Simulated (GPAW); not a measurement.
Planning a run of GPAW 26.7.0 on Li2Se (Fm-3m). The input:

```python
import json
import numpy as np
from gpaw.mpi import world
from gpaw import GPAW

calc = GPAW('gs.gpw').fixed_density(kpts={'size': (8, 8, 8), 'gamma': True},
    nbands=82,
    convergence={'bands': 71},
    txt='nscf.txt')
calc.write('full.gpw', mode='all')
res = {}
kpts = calc.get_ibz_k_points()
res['kpts'] = kpts
res['eigenvalues'] = [calc.get_eigenvalues(kpt=k) for k in range(len(kpts))]
res['n_electrons'] = calc.get_number_of_electrons()

if world.rank == 0:
    with open('result.json', 'w') as f:
        json.dump(res, f, default=lambda x: x.tolist())
```

```sh
mpirun -n 4 gpaw python run.py
```

The stored states that it reads are on a 8×8×8 mesh. The structure is cubic, space group Fm-3m (No. 225). Conventional cell: a = 6.005 Å, b = 6.005 Å, c = 6.005 Å, α = 90.00°, β = 90.00°, γ = 90.00°. Nearest to Li lie 4 Se at 2.60 Å. Se has 8 Li at 2.60 Å nearest. Farther neighbours and most contacts between anions are not listed.

Q: Estimate wall time and host memory on 4 MPI ranks of AMD EPYC 7R43, shared host.

It took 30 s; on shared hardware allow 15 s to 61 s. Peak host memory was 0.79 GiB.

[Paths, hosts, dates, memory and timing lines, banners, echoed tables and standing remarks are left out of the program output.]

[Logs are printed without paths, hosts, clocks, repeated set-up lines and the standing remarks that a program may print on its own settings, such as how far it seeks lower states.]

[Runs of the session that timed out or met a known fault of the program may be left out.]

[Hosts, paths, dates, database ids (printed as entryN), source tags and the programs' standing remarks are cut or masked in the printed files.]
